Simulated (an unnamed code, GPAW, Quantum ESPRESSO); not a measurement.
# Monolayer T-CoS2: surface electronic structure, part 6 of 7

Aim: the bands that angle-resolved photoemission would see on monolayer T-CoS2, and the vacuum level.

unnamed code, Quantum ESPRESSO 7.5 and GPAW 26.7.0; DFT, LDA, plane-wave PAW, default files, scalar-relativistic (the session's first sound run).

So far, work function, upper face (eV): step 2 (layer-resolved bands, DOS and potential, LDA) 5.98; step 4 (Quantum ESPRESSO: planar potential) 6.01.

## Step 7: GPAW, plane waves

This step: DFT, LDA, PAW datasets of GPAW, plane waves, scalar-relativistic (GPAW 26.7.0).

GPAW, with its own PAW datasets and plane waves, is a further check on the main run's cell.

run.py

```python
import json
import numpy as np
from ase import Atoms
from ase.parallel import paropen
from gpaw import GPAW, PW, FermiDirac, Mixer, MixerDif, setup_paths

atoms = Atoms(['S', 'Co', 'S'],
              cell=[[3.093069, 0.0, -0.0], [-1.546535, 2.678677, 0.0], [-0.0, 0.0, 17.538735]],
              scaled_positions=[[0.0, 0.0, 0.572113], [0.666667, 0.333333, 0.5], [0.333333, 0.666667, 0.427887]],
              pbc=(True, True, True),
              magmoms=[0.0, 2.0, 0.0])
params = dict(mode=PW(420),
              xc='LDA',
              kpts={'size': (18, 18, 1), 'gamma': True},
              occupations=FermiDirac(0.05),
              nbands=-8,
              maxiter=200,
              txt='gs.txt',
              mixer=MixerDif(0.05, 8, 80))
atoms.calc = calc = GPAW(**params)
atoms.get_potential_energy()
ef = calc.get_fermi_level()
nk, ns = len(calc.get_ibz_k_points()), calc.get_number_of_spins()
out = dict(free=atoms.get_potential_energy(force_consistent=True), ef=ef, nel=calc.get_number_of_electrons(), cell=atoms.cell[:], frac=atoms.get_scaled_positions(wrap=False),
           eig=[[calc.get_eigenvalues(k, s) for k in range(nk)] for s in range(ns)], forces=atoms.get_forces(apply_constraint=False), moments=atoms.get_magnetic_moments())
out['v'] = calc.get_electrostatic_potential().mean(axis=(0, 1))
out['site_potential'] = calc.get_atomic_electrostatic_potentials()
dos = calc.dos(shift_fermi_level=False)
e = ef + np.arange(-30, 12, 0.05)
out['e'], out['dos'] = e - ef, dos.raw_dos(e, width=0.15)
kpts = [[0.333333, 0.333333, 0.0], [0.316667, 0.316667, 0.0], [0.3, 0.3, 0.0], [0.283333, 0.283333, 0.0], ..., [0.35, 0.3, 0.0]]  # list cut here
bands = calc.fixed_density(kpts=kpts, symmetry='off', txt='bands.txt', convergence={'bands': -2})
out['band_e'] = [[bands.get_eigenvalues(k, s) for k in range(len(kpts))] for s in range(ns)]
bands.write('bands.gpw', mode='all')
with paropen('out.json', 'w') as f:
    json.dump(out, f, default=lambda a: a.tolist())
```

Started as:

```
> OMP_NUM_THREADS=1 mpirun -n 8 gpaw python run.py > run.log
```

Numbers of over 12 decimals in the logs are rounded to 6 here.

The program printed:

```text
__  _  _
 | _ |_)|_||  |
 |__||  | ||/\| - 26.7.0

units:  Angstrom and eV
cores:  8
OpenMP: True

Versions:

Paths:

Git-hashes:

OMP_NUM_THREADS: 1

Environment variables:
  GPAW_CPUPY:          False
  GPAW_DEBUG:          False
  GPAW_MPI_BACKEND:    cgpaw
  GPAW_MPI_OPTIONS:    None
  GPAW_NO_C_EXTENSION: False
  GPAW_NO_GPU_MPI:     False
  GPAW_TRACE:          False
  GPAW_USE_GPUS:       False

Input parameters:
  mode=PW(ecut=420.0),
  kpts=MonkhorstPack(size=(18, 18, 1), gamma=True),
  maxiter=200,
  mixer=Pulay(name='pulay', nmaxold=8, beta=0.05, weight=80, sigma=0.015, g_ss=None),
  nbands=-8,
  occupations=Occupations(name='fermi-dirac', width=0.05, fixmagmom=False),
  xc=XC(name='LDA')

Diagonalizing LCAO Hamiltonian
Converting LCAO to pw mode

       S
            Co
         S

Atoms  # Å, Bohr magnetons
|   | symbol |         x |        y |         z |    initial magnetic moments |
|---|--------|-----------|----------|-----------|-----------------------------|
| 0 |      S |  0.000000 | 0.000000 | 10.034138 | ( 0.0000,  0.0000,  0.0000) |
| 1 |     Co |  1.546536 | 0.892891 |  8.769367 | ( 0.0000,  0.0000,  2.0000) |
| 2 |      S | -0.000002 | 1.785786 |  7.504597 | ( 0.0000,  0.0000,  0.0000) |

Unit cell  # Å
| periodic |         x |        y |         z |   lengths |     angles |
|----------|-----------|----------|-----------|-----------|------------|
|      yes |  3.093069 | 0.000000 | -0.000000 |  3.093069 |  90.000000 |
|      yes | -1.546535 | 2.678677 |  0.000000 |  3.093070 |  90.000000 |
|      yes | -0.000000 | 0.000000 | 17.538735 | 17.538735 | 120.000002 |

Number of symmetries: 1
Symmetry operations  # r_c * U_cc + t_c -> r_c
|   | kind |            matrix            |
|---|------|------------------------------|
| 0 |  E   |  1, 0, 0,  0, 1, 0,  0, 0, 1 |

BZ-sampling:
  Number of BZ points: 324
  Number of IBZ points: 164

  Monkhorst-Pack size: [18, 18, 1]
  Monkhorst-Pack shift: [0.027778, 0.027778, 0.0]

K-points  # in reciprocal-cell coordinates
|     |                                coordinates |     weight |
|-----|--------------------------------------------|------------|
|   0 | ( -0.00000000,  -0.00000000,   0.00000000) | 0.00308642 |
|   1 | ( -0.00000000,   0.05555556,   0.00000000) | 0.00617284 |
|   2 | ( -0.00000000,   0.11111111,   0.00000000) | 0.00617284 |
|   3 | ( -0.00000000,   0.16666667,   0.00000000) | 0.00617284 |
|   4 | ( -0.00000000,   0.22222222,   0.00000000) | 0.00617284 |
|   5 | ( -0.00000000,   0.27777778,   0.00000000) | 0.00617284 |
|   6 | ( -0.00000000,   0.33333333,   0.00000000) | 0.00617284 |
|   7 | ( -0.00000000,   0.38888889,   0.00000000) | 0.00617284 |
|   8 | ( -0.00000000,   0.44444444,   0.00000000) | 0.00617284 |
|   9 | ( -0.00000000,   0.50000000,   0.00000000) | 0.00308642 |
| ... |                                            |            |
| 163 | (  0.50000000,   0.50000000,   0.00000000) | 0.00308642 |

Plane wave coefficients: 2863
Cutoff: 420.0 eV

Spin-components: 2 (collinear spins)
Bands:           19
Projectors:      16
Spin-degeneracy: 1
Datatype:        complex128

  Storage: CPU
  Wave functions: 282_284_672 bytes (35_285_584 per core)
  Projectors: 170_856_512 bytes (21_357_064 per core)

Parallelization:
  kpt:    8
  domain: 1
  band:   1

Density:
  Valence electrons: 21.0
  Components: 2
  Grid points: [15 15 84]
  Charge: 0.0  # |e|

Potential:
  Grid points: [15 15 84]

species:
  S:
    name:    Sulfur
    Z:       16.0
    valence: 6
    core:    10
    charge:  0.0  # [|e|]
    file:    S.LDA.gz
    compensation charges:
      type: gauss
      rc: 0.24  # [Å]
      lmax: 2
    cutoffs:
      filter: 1.77  # [Å]
      core: 1.66  # [Å]
    projectors
    | kind |    occ | energy [eV] | rcut [Å] |
    |------|--------|-------------|----------|
    |   3s |  2.000 |     -17.278 |    0.974 |
    |   3p |  4.000 |      -7.106 |    0.979 |
    |    s |        |       9.933 |    0.974 |
    |    p |        |      20.105 |    0.979 |
    |    d |        |       0.000 |    0.900 |

    Using partial waves for S as LCAO basis

  Co:
    name:    Cobalt
    Z:       27.0
    valence: 9
    core:    18
    charge:  0.0  # [|e|]
    file:    Co.LDA.gz
    compensation charges:
      type: gauss
      rc: 0.32  # [Å]
      lmax: 2
    cutoffs:
      filter: 1.87  # [Å]
      core: 2.55  # [Å]
    projectors
    | kind |    occ | energy [eV] | rcut [Å] |
    |------|--------|-------------|----------|
    |   4s |  2.000 |      -5.672 |    1.005 |
    |   4p |  0.000 |      -1.387 |    1.058 |
    |   3d |  7.000 |      -8.461 |    1.005 |
    |    s |        |      21.539 |    1.005 |
    |    p |        |      25.825 |    1.058 |
    |    d |        |      18.750 |    1.005 |

    Using partial waves for Co as LCAO basis

Reference energy: -59487.434591  # eV

eigensolver:
  PPCG
  Converge bands: occupied
  niter=2

density mixing:
  Pulay-Mixer
  Linear mixing parameters: 0.05
  Old densities: 8
  Fourier metric: weight=80, sigma=0.015

occupation numbers:
  Fermi-Dirac:
    width: 0.0500  # eV

poisson solver:
  ecut: 3360.0  # eV

xc functional:
  name: None

convergence criteria:
- Maximum [total energy] change in last 3 cyles: 0.0005 eV / valence electron
- Maximum integral of absolute [dens]ity change: 0.0001 electrons / valence electron
- Maximum integral of absolute [eigenst]ate change: 4e-08 eV^2 / valence electron
maximum number of iterations: 200

SCF iterations
|iter     |      energy | eigst |  dens |  magmom |
|---------|-------------|-------|-------|---------|
|iter:   1|  -19.737424 | +0.70 |       |  +2.0013|
|iter:   2|  -19.447176 | -0.89 | -0.78 |  +1.9260|
|iter:   3|  -19.326433 | -1.81 | -0.89 |  +1.8010|
|iter:   4|  -19.322395 | -1.96 | -0.99 |  +1.3972|
|iter:   5|  -19.343017 | -2.51 | -1.16 |  +1.2545|
|iter:   6|  -19.429517 | -2.14 | -1.27 |  +0.6733|
|iter:   7|  -19.470332 | -2.19 | -1.67 |  +0.3892|
|iter:   8|  -19.449317 | -2.79 | -1.61 |  +0.6405|
|iter:   9|  -19.458753 | -2.31 | -1.44 |  +0.3704|
|iter:  10|  -19.460472 | -3.86 | -2.17 |  +0.3371|
|iter:  11|  -19.462430c| -4.35 | -2.20 |  +0.2926|
|iter:  12|  -19.465682c| -3.60 | -2.24 |  +0.1754|
|iter:  13|  -19.466329c| -4.18 | -2.52 |  +0.1205|
|iter:  14|  -19.466302c| -5.84 | -2.64 |  +0.1229|
|iter:  15|  -19.466738c| -4.16 | -2.63 |  +0.0322|
|iter:  16|  -19.466640c| -4.92 | -2.84 |  +0.0636|
|iter:  17|  -19.466855c| -4.86 | -2.77 |  +0.0269|
|iter:  18|  -19.466785c| -5.37 | -2.93 |  +0.0434|
|iter:  19|  -19.466814c| -6.21 | -2.97 |  +0.0333|
|iter:  20|  -19.466879c| -5.69 | -3.05 |  +0.0123|
|iter:  21|  -19.466879c| -6.61 | -3.47 |  +0.0060|
|iter:  22|  -19.466881c| -7.66c| -3.67 |  +0.0058|
|iter:  23|  -19.466883c| -7.29 | -3.73 |  +0.0025|
|iter:  24|  -19.466884c| -7.84c| -4.01c|  +0.0021|

Converged in 24 steps
Energy contributions relative to reference atoms: (reference = -59487.434591)

Energy contributions:
  Kinetic:          25.351865
  Coulomb:         -22.133790
  Zero:              0.352646
  External:          0.000000
  Xc:              -23.025847
  Entropy:          -0.023516
  Spinorbit:         0.000000
  ----------------------------
  Free energy:     -19.478642
  Extrapolated:    -19.466884

dipole moment: (-5.328263, -8.373565, -0.000006)  # |e|*Ang

Total magnetic moment: (0.000000, 0.000000, 0.002114)

Local magnetic moments
|        x |        y |        z |
|----------|----------|----------|
| 0.000000 | 0.000000 | 0.000605 |  # S    0
| 0.000000 | 0.000000 | 0.000696 |  # Co   1
| 0.000000 | 0.000000 | 0.000605 |  # S    2

Fermi level: -1.826
Eigenvalues  # (at kpt = [-0.000, -0.000, 0.000])
| band index |      eig [eV] | occ [0-1] |      eig [eV] | occ [0-1] |
|------------|---------------|-----------|---------------|-----------|
|          0 |       -17.251 |     1.000 |       -17.251 |     1.000 |
|          1 |       -15.182 |     1.000 |       -15.181 |     1.000 |
|          2 |        -7.663 |     1.000 |        -7.662 |     1.000 |
|          3 |        -5.764 |     1.000 |        -5.763 |     1.000 |
|          4 |        -5.764 |     1.000 |        -5.763 |     1.000 |
|          5 |        -3.542 |     1.000 |        -3.542 |     1.000 |
|          6 |        -3.540 |     1.000 |        -3.539 |     1.000 |
|          7 |        -3.327 |     1.000 |        -3.326 |     1.000 |
|          8 |        -2.647 |     1.000 |        -2.646 |     1.000 |
|          9 |        -1.124 |     0.000 |        -1.123 |     0.000 |
|         10 |        -1.124 |     0.000 |        -1.123 |     0.000 |
|         11 |         1.228 |     0.000 |         1.229 |     0.000 |
|         12 |         1.228 |     0.000 |         1.229 |     0.000 |
|         13 |         3.454 |     0.000 |         3.454 |     0.000 |
|         14 |         3.762 |     0.000 |         3.762 |     0.000 |
|         15 |         4.559 |     0.000 |         4.559 |     0.000 |
|         16 |         5.241 |     0.000 |         5.241 |     0.000 |
|        ... |               |           |               |           |
|         18 |         7.189 |     0.000 |         7.189 |     0.000 |

No gap
No difference between direct/indirect transitions

Forces  # eV/Ang
|        x |        y |        z |
|----------|----------|----------|
| -0.00000 | -0.00087 |  0.14588 |  # S    0
| -0.00002 |  0.00000 | -0.00001 |  # Co   1
|  0.00002 |  0.00086 | -0.14582 |  # S    2

```

This step gave:

```
free energy               : -19.48 eV
Fermi energy              : -1.826 eV
site moments              : 0.001, 0.001, 0.001 μB
absolute magnetization    : 0 μB
work function, upper face : 5.979 eV
work function, lower face : 5.979 eV
DOS at the Fermi level    : 2.866 states/eV/cell
```

A(k,E), total, spin up over k along the path and E. Zero: Fermi level.

Ten even steps from '0' (0.0 eV⁻¹) to '9' (5.0 eV⁻¹), each cell a mean:
```
720001310000000024410000003337
033432000000100000000000000110
000000001468777441000000000000
000012466320001345410000000000
764435420000000002477311123568
135640022112331021001554555421
443234765762125855410012444444
000004100018983002364456200000
000130000574336543357532300000
002200005300000210110333563000
452000252000000030000000023454
444114430000000002000000001433
433774212222222344533677763334
000243331257676200224211125100
002203402310000320140000000300
022012273000000027322000000120
631254313310000331311433334446
777620000034443100021000000027
000000000000000000002100000230
000000000000000000000220134100
000000000000000000000013310000
000000000000000000000000000000
```
Columns: k along the path (Å⁻¹) from 0 to 3.20; rows upwards: E (eV) from -7.7 to 1.61.

Peaks of A(k,E) at the labelled points: for each region the eleven nearest the zero at most, each over 6 % of that point's highest, and the highest may be left out; weight and spread sum the levels within three half widths or 0.3 eV, so near peaks share levels. Peaks of the spectral function, the first 40 of 62 rows:

```tsv
point	weight on	E (eV)	A (1/eV)	weight near the peak	rms spread of levels (eV)
K	total	-5.72	16.45	6	0.058
K	total	-5.6	27.21	6	0.058
K	total	-3.72	12.6	2	0
K	total	-3.04	25.28	4	0
K	total	-1.12	12.64	2	0
K	total	-0.38	25.51	4	0
K	total	1.46	24.95	4	0
K	top	-5.72	0.58	0.216	0.058
K	top	-5.6	0.998	0.216	0.058
K	top	-3.72	0.742	0.116	0
K	top	-3.04	3.633	0.576	0
K	top	-0.38	1.858	0.292	0
K	top	1.46	2.984	0.479	0
K	middle	-5.72	3.618	1.532	0.055
K	middle	-5.6	7.547	1.532	0.055
K	middle	-3.72	1.092	0.166	0
K	middle	-3.04	8.781	1.392	0
K	middle	-1.12	9.411	1.494	0
K	middle	-0.38	14.4	2.258	0
K	middle	1.46	7.642	1.224	0
Γ	total	-5.84	12.69	2	0
Γ	total	-3.94	25.43	4	0
Γ	total	-1.72	25.85	6	0.101
Γ	total	-1.5	14.14	6	0.101
Γ	total	-0.82	12.92	2	0
Γ	total	0.7	25.43	4	0
Γ	top	-5.84	1.866	0.295	0
Γ	top	-3.94	0.222	0.034	0
Γ	top	-1.5	2.722	0.433	0.028
Γ	top	-0.82	1.874	0.292	0
Γ	top	0.7	0.991	0.155	0
Γ	middle	-5.84	4.828	0.761	0
Γ	middle	-3.94	13.52	2.127	0
Γ	middle	-1.72	18.53	3.374	0.073
Γ	middle	-1.5	3.872	3.374	0.073
Γ	middle	-0.82	3.432	0.527	0
Γ	middle	0.7	2.875	0.45	0
M	total	-6.98	12.7	2	0
M	total	-5.54	12.73	2	0
M	total	-3.84	15.87	4	0.044
```

From the Fermi level. Table of planar mean, electrostatic potential by z:

```tsv
z (Å)	planar mean, electrostatic potential (eV)
0.0	5.98
0.5	5.98
1.0	5.98
1.5	5.98
2.0	5.98
2.5	5.98
3.0	5.98
3.5	5.98
4.0	5.98
4.5	5.97
5.0	5.95
5.5	5.87
6.0	5.46
6.5	3.52
7.0	-4.72
7.5	-20.2
8.0	-8.81
8.5	-11.6
9.0	-12.3
9.5	-8.12
10.0	-20.1
10.5	-5.96
11.0	3.21
11.5	5.39
12.0	5.85
12.5	5.95
13.0	5.97
13.5	5.98
14.0	5.98
14.5	5.98
15.0	5.98
15.5	5.98
16.0	5.98
16.5	5.98
17.0	5.98
```

The DOS has structure finer than the step of the table below, so its rows give means over 0.5 eV, whole bins alone (the curve runs from -16.7 to 7.7 eV). Peaks (eV: height): -12.40: 4.08, -5.50: 3.99, -3.80: 7.66, -1.10: 4.98, -0.30: 4.3, 2.30: 4.10, 7.60: 3.56.

The DOS by E, zero at the Fermi level; means over each step:

```tsv
E (eV)	DOS (states/eV/cell)
-16.0	1.0e-4
-15.5	0.159
-15.0	0.457
-14.5	0.486
-14.0	0.543
-13.5	0.832
-13.0	1.78
-12.5	3.19
-12.0	0.551
-11.5	0
-11.0	0
-10.5	0
-10.0	0
-9.5	0
-9.0	0
-8.5	0
-8.0	0
-7.5	9.0e-4
-7.0	0.340
-6.5	0.816
-6.0	1.17
-5.5	3.08
-5.0	1.97
-4.5	1.59
-4.0	4.51
-3.5	2.40
-3.0	1.68
-2.5	2.26
-2.0	2.30
-1.5	2.18
-1.0	4.31
-0.5	3.51
0.0	2.83
0.5	0.950
1.0	0.832
1.5	1.91
2.0	2.50
2.5	2.52
3.0	0.331
3.5	0.00280
4.0	0
4.5	0
5.0	0.0246
5.5	0.521
6.0	1.59
6.5	2.19
7.0	2.26
```

Levels are drawn here with a half width of 0.05 eV, so heights of A(k,E) don't compare between steps with other widths.

(Continued in part 7 of 7.)

[Logs are printed without paths, hosts, clocks, repeated set-up lines and the standing remarks that a program may print on its own settings, such as how far it seeks lower states.]

[Hosts, paths, dates, database ids (printed as entryN), source tags and the programs' standing remarks are cut or masked in the printed files.]

[Maps of the electrostatic potential energy from the unnamed code leave out the sawtooth potential of an applied field or a dipole correction, so their vacuum need not be flat; work functions include it.]
